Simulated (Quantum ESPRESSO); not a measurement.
# Angle-resolved view of the (100) face of fcc Cu (8-atom slab), part 4 of 5

How far below the vacuum do the levels of the (100) face of fcc Cu (8-atom slab) lie, and where along the normal do they sit?

From the literature, measured:
- Work function, clean Cu(100) surface: 4.65 eV (UPS (He I) secondary electron cut-off, normal emission; single crystal cleaned by Ar+ bombardment and annealing in UHV). “Self-assembly of the chiral donor-acceptor molecule DCzDCN on Cu(100)”, 2023, arxiv:2310.19534.
- Work function, bare Cu(100) surface: 4.73 eV (clean single crystal surface, literature value; cited literature value, quoted in passing; measurement method and temperature not given). Quoted in “Contrasting Mechanisms for Photodissociation of Methyl Halides Adsorbed on Thin Films of C6H6 and C6F6”, 2021, arxiv:2101.10381.

Quantum ESPRESSO 7.5; DFT, PBEsol, plane waves, ultrasoft GBRV pseudopotentials, scalar-relativistic.

So far, work function, upper face (eV): step 4 (planar potential and vacuum level) 4.65.

## 5. Projected DOS and spectra (continued)

Shapes are the site's partial DOS without matrix elements, which overweights lines from ligand s bands. Table of intensity, Cu L-alpha by emission energy less the core level's binding energy, zero at the Fermi level; read off at these points:

emission energy less the core level's binding energy (eV), intensity, Cu L-alpha (% of the unpolarised maximum) and a bar:
```
    -11.0        0.7 
    -10.5        0.8 
    -10.0        0.9 
     -9.5        1.1 
     -9.0        1.3 
     -8.5        1.5 
     -8.0        1.9 
     -7.5        2.5 #
     -7.0        3.4 #
     -6.5        4.9 #
     -6.0        7.5 ##
     -5.5       12.8 ####
     -5.0       23.1 #######
     -4.5       38.6 ###########
     -4.0       53.7 ################
     -3.5       68.9 #####################
     -3.0       84.9 #########################
     -2.5       93.7 ############################
     -2.0       99.9 ##############################
     -1.5       80.5 ########################
     -1.0       35.6 ###########
     -0.5       17.7 #####
      0.0       10.0 ###
      0.5        5.5 #
      1.0        3.7 #
```

Shapes are the site's partial DOS without matrix elements, which overweights lines from ligand s bands. Emission peaks, by row:

```csv
line,energy (eV),height (%)
Cu L-alpha,-1.949,100
```

Recipe: projected DOS times atomic cross section and asymmetry factor (unpolarised light, 54.7° from the beam), occupied states only, Fermi edge at 20 K, a Lorentzian width of 0.1 eV growing by 0.08 eV per eV of binding energy, and a resolution of 0.6 eV. Each atom is damped by exp[−depth/(λ cos θ)], θ = 60° from the normal, λ from the universal curve. Curves are cut 10 eV under the photon energy, above any shell that the free atom's threshold puts out of reach, or at the lower edge of the window: 11.2 eV at 21.2 eV, 11.3 eV at 40.8 eV, 11.3 eV at 1486.7 eV, 11.3 eV at 5950 eV and 11.3 eV at 8047.8 eV. Matrix elements of the solid and inelastic losses aren't modelled, nor non-dipole terms, which matter above 3 keV.

Share of each shell in the spectrum's area (%), by photon energy:

```csv
shell,21.2 eV,40.8 eV,1486.7 eV,5950 eV,8047.8 eV
Cu 4s,0.2,0.2,1.9,17.7,27.3
Cu 4p,0.8,0.1,0.8,2.9,3.5
Cu 3d,99.0,99.7,97.3,79.4,69.2
```

Cross sections used, in Mb an electron:

```csv
shell,21.2 eV,40.8 eV,1486.7 eV,5950 eV,8047.8 eV
Cu 4s,0.027,0.035,2.8e-4,1.5e-5,7.6e-6
Cu 4p,0.057,0.0069,5.9e-5,1.2e-6,4.8e-7
Cu 3d,0.80,1.00,8.0e-4,3.7e-6,1.0e-6
```

At the Fermi level the DOS is 2.27 states/eV a cell, and on the broadened curves Cu 3d holds 45 % of the total there.

## 6. Bands by layer

The bands are solved at chosen points on the fixed potential, and their plane-wave coefficients give each state's share by layer.

The input, bands.in:

```
&control
  calculation = 'bands'
  prefix = 'pes'
  outdir = './tmp'
  pseudo_dir = './pp'
  verbosity = 'high'
/
&system
  ibrav = 0
  nat = 8
  ntyp = 1
  ecutwfc = 40.0
  ecutrho = 200.0
  occupations = 'smearing'
  nbnd = 84
  smearing = 'fd'
  degauss = 0.00367
/
&electrons
  conv_thr = 4.8e-08
  mixing_beta = 0.3
  electron_maxstep = 120
  mixing_mode = 'local-TF'
  diago_full_acc = .true.
/
ATOMIC_SPECIES
Cu 63.5460 cu_pbesol_v1.2.uspp.F.UPF
CELL_PARAMETERS angstrom
 2.556191030 0.000000000 0.000000000
 0.000000000 2.556191030 0.000000000
 0.000000000 0.000000000 26.652499020
ATOMIC_POSITIONS crystal
Cu 0.000000000 0.000000000 0.728956730
Cu 0.500000000 0.500000000 0.665337810
Cu 0.000000000 0.000000000 0.599375580
Cu 0.500000000 0.500000000 0.533908640
Cu 0.000000000 0.000000000 0.466091360
Cu 0.500000000 0.500000000 0.400624420
Cu 0.000000000 0.000000000 0.334662190
Cu 0.500000000 0.500000000 0.271043270
K_POINTS crystal
48
 0.50000000 0.50000000 0.00000000 1
 0.47500000 0.47500000 0.00000000 1
 0.45000000 0.45000000 0.00000000 1
 0.42500000 0.42500000 0.00000000 1
 0.40000000 0.40000000 0.00000000 1
 0.37500000 0.37500000 0.00000000 1
 ! [... 40 more points ...]
 0.50000000 0.42857143 0.00000000 1
 0.50000000 0.46428571 0.00000000 1
```

Started as:

```
$ OMP_NUM_THREADS=1 mpirun -n 4 pw.x -nk 4 -in bands.in > bands.out
```

What it wrote:

```text
[banner, memory and clock lines left out]
Program PWSCF v.7.5 starts

          URL

     Atomic positions and unit cell read from directory:
     ./tmp/pes.save/

     Message from routine setup:
     using ibrav=0 with symmetry is DISCOURAGED, use correct ibrav instead

     G-vector sticks info

     bravais-lattice index     =            0
     lattice parameter (alat)  =       4.8305  a.u.
     unit-cell volume          =    1175.2253 (a.u.)^3
     number of atoms/cell      =            8
     number of atomic types    =            1
     number of electrons       =       152.00
     number of Kohn-Sham states=           84
     kinetic-energy cutoff     =      40.0000  Ry
     charge density cutoff     =     200.0000  Ry
     Exchange-correlation= SLA  PW   PSX  PSC
                           (   1   4  10   8   0   0   0)

     celldm(1)=   4.830501  celldm(2)=   0.000000  celldm(3)=   0.000000
     celldm(4)=   0.000000  celldm(5)=   0.000000  celldm(6)=   0.000000

     crystal axes: (cart. coord. in units of alat)
               a(1) = (   1.000000   0.000000   0.000000 )
               a(2) = (   0.000000   1.000000   0.000000 )
               a(3) = (   0.000000   0.000000  10.426646 )

     reciprocal axes: (cart. coord. in units 2 pi/alat)
               b(1) = (  1.000000  0.000000  0.000000 )
               b(2) = (  0.000000  1.000000  0.000000 )
               b(3) = (  0.000000  0.000000  0.095908 )

     PseudoPot. # 1 for Cu read from file:
     ./pp/cu_pbesol_v1.2.uspp.F.UPF
     Pseudo is Ultrasoft + core correction, Zval = 19.0
     Generated by new atomic code, or converted to UPF format
     Using radial grid of  867 points,  6 beta functions with:
                l(1) =   0
                l(2) =   0
                l(3) =   1
                l(4) =   1
                l(5) =   2
                l(6) =   2
     Q(r) pseudized with  8 coefficients,  rinner =    1.150   1.150   1.150
                                                       1.150   1.150

     atomic species   valence    mass     pseudopotential
     Cu               19.00    63.54600     Cu( 1.00)

     16 Sym. Ops., with inversion, found ( 8 have fractional translation)

                                    s                        frac. trans.

      isym =  1     identity

 cryst.   s( 1) = (     1          0          0      )
                  (     0          1          0      )
                  (     0          0          1      )

 cart.    s( 1) = (  1.0000000  0.0000000  0.0000000 )
                  (  0.0000000  1.0000000  0.0000000 )
                  (  0.0000000  0.0000000  1.0000000 )

      isym =  2     180 deg rotation - cart. axis [0,0,1]

 cryst.   s( 2) = (    -1          0          0      )
                  (     0         -1          0      )
                  (     0          0          1      )

 cart.    s( 2) = ( -1.0000000  0.0000000  0.0000000 )
                  (  0.0000000 -1.0000000  0.0000000 )
                  (  0.0000000  0.0000000  1.0000000 )

      isym =  3     180 deg rotation - cart. axis [0,1,0]

 cryst.   s( 3) = (    -1          0          0      )    f =( -0.5000000 )
                  (     0          1          0      )       (  0.5000000 )
                  (     0          0         -1      )       (  0.0000000 )

 cart.    s( 3) = ( -1.0000000  0.0000000  0.0000000 )    f =( -0.5000000 )
                  (  0.0000000  1.0000000  0.0000000 )       (  0.5000000 )
                  (  0.0000000  0.0000000 -1.0000000 )       (  0.0000000 )

      isym =  4     180 deg rotation - cart. axis [1,0,0]

 cryst.   s( 4) = (     1          0          0      )    f =(  0.5000000 )
                  (     0         -1          0      )       ( -0.5000000 )
                  (     0          0         -1      )       (  0.0000000 )

 cart.    s( 4) = (  1.0000000  0.0000000  0.0000000 )    f =(  0.5000000 )
                  (  0.0000000 -1.0000000  0.0000000 )       ( -0.5000000 )
                  (  0.0000000  0.0000000 -1.0000000 )       (  0.0000000 )

      isym =  5     180 deg rotation - cart. axis [1,1,0]

 cryst.   s( 5) = (     0          1          0      )    f =(  0.5000000 )
                  (     1          0          0      )       (  0.5000000 )
                  (     0          0         -1      )       (  0.0000000 )

 cart.    s( 5) = (  0.0000000  1.0000000  0.0000000 )    f =(  0.5000000 )
                  (  1.0000000  0.0000000  0.0000000 )       (  0.5000000 )
                  (  0.0000000  0.0000000 -1.0000000 )       (  0.0000000 )

      isym =  6     180 deg rotation - cart. axis [1,-1,0]

 cryst.   s( 6) = (     0         -1          0      )    f =( -0.5000000 )
                  (    -1          0          0      )       ( -0.5000000 )
                  (     0          0         -1      )       (  0.0000000 )

 cart.    s( 6) = (  0.0000000 -1.0000000  0.0000000 )    f =( -0.5000000 )
                  ( -1.0000000  0.0000000  0.0000000 )       ( -0.5000000 )
                  (  0.0000000  0.0000000 -1.0000000 )       (  0.0000000 )

      isym =  7      90 deg rotation - cart. axis [0,0,-1]

 cryst.   s( 7) = (     0         -1          0      )
                  (     1          0          0      )
                  (     0          0          1      )

 cart.    s( 7) = (  0.0000000  1.0000000  0.0000000 )
                  ( -1.0000000  0.0000000  0.0000000 )
                  (  0.0000000  0.0000000  1.0000000 )

      isym =  8      90 deg rotation - cart. axis [0,0,1]

 cryst.   s( 8) = (     0          1          0      )
                  (    -1          0          0      )
                  (     0          0          1      )

 cart.    s( 8) = (  0.0000000 -1.0000000  0.0000000 )
                  (  1.0000000  0.0000000  0.0000000 )
                  (  0.0000000  0.0000000  1.0000000 )

      isym =  9     inversion

 cryst.   s( 9) = (    -1          0          0      )    f =( -0.5000000 )
[...]
cart.    s( 9) = ( -1.0000000  0.0000000  0.0000000 )    f =( -0.5000000 )
[...]
isym = 10     inv. 180 deg rotation - cart. axis [0,0,1]

 cryst.   s(10) = (     1          0          0      )    f =(  0.5000000 )
[...]
cart.    s(10) = (  1.0000000  0.0000000  0.0000000 )    f =(  0.5000000 )
[...]
isym = 11     inv. 180 deg rotation - cart. axis [0,1,0]

 cryst.   s(11) = (     1          0          0      )
[...]
cart.    s(11) = (  1.0000000  0.0000000  0.0000000 )
[...]
isym = 12     inv. 180 deg rotation - cart. axis [1,0,0]

 cryst.   s(12) = (    -1          0          0      )
[...]
Dynamical RAM for          rho,v,vnew:       5.74 MB

     Dynamical RAM for           G-vectors:       3.52 MB

     Dynamical RAM for          h,s,v(r/c):       1.29 MB

     Dynamical RAM for          <psi|beta>:       0.18 MB

     Dynamical RAM for                 psi:      12.87 MB

     Dynamical RAM for                hpsi:      12.87 MB

     Dynamical RAM for                spsi:      12.87 MB

     Dynamical RAM for      wfcinit/wfcrot:      13.03 MB

     Dynamical RAM for           addusdens:      42.21 MB

     The potential is recalculated from file :
     ./tmp/pes.save/charge-density

     negative rho (up, down):  7.262E-05 0.000E+00
     Starting wfcs are  104 randomized atomic wfcs

     Band Structure Calculation
     Davidson diagonalization with overlap

     Computing kpt #:     1  of    12 on this pool

     Computing kpt #:     2  of    12 on this pool

     Computing kpt #:     3  of    12 on this pool

     Computing kpt #:     4  of    12 on this pool

     Computing kpt #:     5  of    12 on this pool

     Computing kpt #:     6  of    12 on this pool

     Computing kpt #:     7  of    12 on this pool

     Computing kpt #:     8  of    12 on this pool

     Computing kpt #:     9  of    12 on this pool

     Computing kpt #:    10  of    12 on this pool

     Computing kpt #:    11  of    12 on this pool

     Computing kpt #:    12  of    12 on this pool

     ethr =  3.16E-11,  avg # of iterations = 37.7

     End of band structure calculation

          k = 0.5000 0.5000 0.0000 (  5060 PWs)   bands (ev):

  -105.7771-105.7771-105.7403-105.7403-105.7114-105.7114-105.2792-105.2792
   -63.3609 -63.3609 -63.3606 -63.3606 -63.3203 -63.3203 -63.3200 -63.3200
   -63.3119 -63.3119 -63.2879 -63.2879 -63.2831 -63.2831 -63.2604 -63.2604
   -63.2561 -63.2561 -62.8749 -62.8749 -62.8749 -62.8749 -62.8091 -62.8091
     1.5546   1.5546   1.7515   1.7515   2.0401   2.0401   2.1100   2.1100
     2.1664   2.1664   2.4696   2.4696   2.6004   2.6004   2.8372   2.8372
     3.3871   3.3871   3.9701   3.9701   4.4081   4.4081   4.5880   4.5880
     4.6383   4.6383   4.8351   4.8351   4.9568   4.9568   4.9929   4.9929
     5.0049   5.0049   5.0378   5.0378   5.0645   5.0645   5.4416   5.4416
     8.1247   8.1247   9.0446   9.0446  10.3808  10.3808  11.8632  11.8632
    13.6261  13.6261  13.6856  13.6856

          k = 0.4750 0.4750 0.0000 (  5062 PWs)   bands (ev):

  -105.7772-105.7772-105.7403-105.7403-105.7115-105.7114-105.2793-105.2793
   -63.3606 -63.3606 -63.3603 -63.3603 -63.3221 -63.3211 -63.3196 -63.3182
   -63.3116 -63.3114 -63.2882 -63.2879 -63.2828 -63.2827 -63.2604 -63.2601
   -63.2558 -63.2555 -62.8746 -62.8746 -62.8746 -62.8746 -62.8092 -62.8092
     1.5549   1.5687   1.7543   1.7640   2.0480   2.0488   2.1168   2.1172
     2.1733   2.1766   2.4697   2.4747   2.6067   2.6094   2.8328   2.8391
     3.3742   3.3837   3.9504   3.9581   4.4061   4.4086   4.5576   4.5650
     4.6340   4.6469   4.8271   4.8306   4.9475   4.9522   4.9655   4.9742
[...]
13.1454  13.6665  13.6962  13.9182

          k = 0.4500 0.4500 0.0000 (  5058 PWs)   bands (ev):

  -105.7774-105.7774-105.7405-105.7405-105.7118-105.7115-105.2794-105.2794
[...]
12.2848  13.7101  13.7794  13.7868

          k = 0.4250 0.4250 0.0000 (  5057 PWs)   bands (ev):

  -105.7776-105.7776-105.7408-105.7408-105.7122-105.7117-105.2797-105.2797
[...]
12.2654  12.8485  13.7833  13.9711

          k = 0.4000 0.4000 0.0000 (  5041 PWs)   bands (ev):

  -105.7780-105.7780-105.7412-105.7412-105.7127-105.7119-105.2801-105.2801
[...]
11.9623  12.5643  13.5354  13.8562

          k = 0.3750 0.3750 0.0000 (  5043 PWs)   bands (ev):

  -105.7785-105.7785-105.7417-105.7417-105.7134-105.7121-105.2806-105.2806
[...]
11.5720  12.7478  12.9338  13.9293

          k = 0.3500 0.3500 0.0000 (  5033 PWs)   bands (ev):

  -105.7791-105.7791-105.7422-105.7422-105.7143-105.7123-105.2812-105.2812
[...]
11.9808  12.0374  13.3666  13.6026

          k = 0.3250 0.3250 0.0000 (  5029 PWs)   bands (ev):

  -105.7798-105.7798-105.7429-105.7429-105.7152-105.7126-105.2818-105.2818
[...]
11.4718  12.5567  12.9146  13.8560

          k = 0.3000 0.3000 0.0000 (  5011 PWs)   bands (ev):

  -105.7805-105.7805-105.7436-105.7436-105.7161-105.7129-105.2825-105.2825
[...]
12.0688  12.2385  13.1239  13.6302

          k = 0.2750 0.2750 0.0000 (  5023 PWs)   bands (ev):

  -105.7813-105.7813-105.7443-105.7443-105.7171-105.7132-105.2832-105.2832
[...]
12.0897  12.7037  12.9507  13.7341

          k = 0.2500 0.2500 0.0000 (  5029 PWs)   bands (ev):

  -105.7821-105.7821-105.7451-105.7450-105.7181-105.7135-105.2839-105.2839
[...]
12.2986  12.7750  13.3730  13.8383

          k = 0.2250 0.2250 0.0000 (  5025 PWs)   bands (ev):

  -105.7829-105.7829-105.7459-105.7458-105.7191-105.7138-105.2847-105.2847
[...]
11.6769  13.2797  13.4883  13.5883

          k = 0.2000 0.2000 0.0000 (  5017 PWs)   bands (ev):

  -105.7837-105.7837-105.7467-105.7465-105.7201-105.7140-105.2854-105.2854
[...]
11.0862  12.7780  13.1204  14.2266

          k = 0.1750 0.1750 0.0000 (  4993 PWs)   bands (ev):

  -105.7845-105.7845-105.7474-105.7472-105.7209-105.7142-105.2860-105.2860
[...]
10.5272  12.3341  12.7037  13.9042

          k = 0.1500 0.1500 0.0000 (  4991 PWs)   bands (ev):

  -105.7853-105.7853-105.7481-105.7479-105.7217-105.7145-105.2867-105.2867
[...]
10.0018  11.9490  12.3398  13.5233

          k = 0.1250 0.1250 0.0000 (  4973 PWs)   bands (ev):

  -105.7859-105.7859-105.7487-105.7485-105.7224-105.7146-105.2872-105.2872
[...]
9.5144  11.6229  12.0298  13.2007

[...]
9.8933   9.8933  11.1519  11.1519

          k = 0.5000 0.0714 0.0000 (  5038 PWs)   bands (ev):

  -105.7816-105.7816-105.7447-105.7447-105.7159-105.7159-105.2837-105.2837
[...]
9.9511   9.9511  11.1990  11.1990

          k = 0.5000 0.1071 0.0000 (  5034 PWs)   bands (ev):

  -105.7813-105.7813-105.7445-105.7445-105.7156-105.7156-105.2834-105.2834
[...]
10.0465  10.0465  11.2809  11.2809

          k = 0.5000 0.1429 0.0000 (  5022 PWs)   bands (ev):

  -105.7809-105.7809-105.7441-105.7441-105.7152-105.7152-105.2831-105.2831
[...]
10.1784  10.1784  11.4024  11.4024

          k = 0.5000 0.1786 0.0000 (  5028 PWs)   bands (ev):

  -105.7805-105.7805-105.7436-105.7436-105.7148-105.7148-105.2826-105.2826
[...]
10.3466  10.3466  11.5703  11.5703

          k = 0.5000 0.2143 0.0000 (  5032 PWs)   bands (ev):

  -105.7800-105.7800-105.7431-105.7431-105.7143-105.7143-105.2821-105.2821
[...]
10.5525  10.5525  11.7915  11.7915

          k = 0.5000 0.2500 0.0000 (  5060 PWs)   bands (ev):

  -105.7795-105.7795-105.7426-105.7426-105.7138-105.7138-105.2816-105.2816
[...]
10.8003  10.8003  12.0724  12.0724

          k = 0.5000 0.2857 0.0000 (  5052 PWs)   bands (ev):

  -105.7790-105.7790-105.7421-105.7421-105.7132-105.7132-105.2811-105.2811
[...]
11.0972  11.0972  12.4178  12.4178

          k = 0.5000 0.3214 0.0000 (  5048 PWs)   bands (ev):

  -105.7785-105.7785-105.7416-105.7416-105.7127-105.7127-105.2806-105.2806
   -63.3610 -63.3610 -63.3477 -63.3477 -63.3283 -63.3283 -63.3143 -63.3143
   -63.3051 -63.3051 -63.2859 -63.2859 -63.2769 -63.2769 -63.2549 -63.2549
   -63.2485 -63.2485 -62.8762 -62.8762 -62.8592 -62.8592 -62.8100 -62.8100
     1.7168   1.7168   1.9107   1.9107   2.1866   2.1866   2.2326   2.2326
     2.3991   2.3991   2.4176   2.4176   2.7152   2.7152   2.9192   2.9192
     3.3200   3.3200   3.6535   3.6535   4.0142   4.0142   4.2407   4.2407
     4.3952   4.3952   4.5347   4.5347   4.5940   4.5940   4.7635   4.7635
     4.8653   4.8653   4.9197   4.9197   4.9670   4.9670   5.1423   5.1423
[... further rows ...]
```

The job ended after 61 s (4 MPI ranks of Intel Xeon Platinum 8488C (Sapphire Rapids), shared host).

A(k,E), total over k along the path and E. Zero: Fermi level.

Ten even steps from '_' (0.0 eV⁻¹) to '@' (23.4 eV⁻¹), each cell a mean:
```
______________________________________..........________..__
__..________________________________________________________
..__..______________________________________________..__....
__..______________________________________________..________
..______________________________________________............
______________________________________..______........______
________________________________________..__....::..________
________________________________________..--==--____________
________________________________________..::________________
--::::::......::..::::::--::::::::::..::::________....::::--
@@@@@@%%##======++****####**##**++**##******++++****##@@@@@@
::------++%%@@%%**##%%%%%%%%####**====--====--====++++==--::
......::....::++####**++++++**##%%@@@@##******++--::::......
......::==++==--==--::::----::::--====**######**++==::......
==========**##++::................::....____..::====--======
==++++++==::..::--::..::::::..::--::::..........::==++++++++
----::....________..::::..::::..______....::--==--::::------
________..____________________________..::::________________
______________________________________..____________________
____________________________________________________________
____________________________________________________________
____________________________________________________________
```
Columns: k along the path (Å⁻¹) from 0 to 4.20; rows upwards: E (eV) from -7.7 to 3.7.

A(k,E), top over k along the path and E. Zero: Fermi level.

Ten even steps from '0' (0.0 eV⁻¹) to '9' (6.2 eV⁻¹), each cell a mean:
```
000000000000000000022221000010
010000000000000000000000000100
101000000000000000000000001011
000000000000000000000000010100
000000000010001000000000111100
000000000001110000010001111000
000000000000000000001012200000
000000000000000000001431000000
000000000000000000001100000000
433222222223433232132100012334
999875456777667666766666768999
122358975777776765433334564321
111211257665556678887764222111
111245323222222223344555432111
544444652111111111100001334445
334432113211111232222222344433
222110000122222100011123211222
000000000000000000011100000000
000000000000000000000000000000
000000000000000000000000000000
000000000000000000000000000000
000000000000000000000000000000
```
Columns: k along the path (Å⁻¹) from 0 to 4.20; rows upwards: E (eV) from -7.7 to 3.7.

[end of part 4 of 5]

[Logs are printed without paths, hosts, clocks, repeated set-up lines and the standing remarks that a program may print on its own settings, such as how far it seeks lower states.]

[Hosts, paths, dates, database ids (printed as entryN), source tags and the programs' standing remarks are cut or masked in the printed files.]

[Maps of the electrostatic potential energy from the unnamed code leave out the sawtooth potential of an applied field or a dipole correction, so their vacuum need not be flat; work functions include it.]
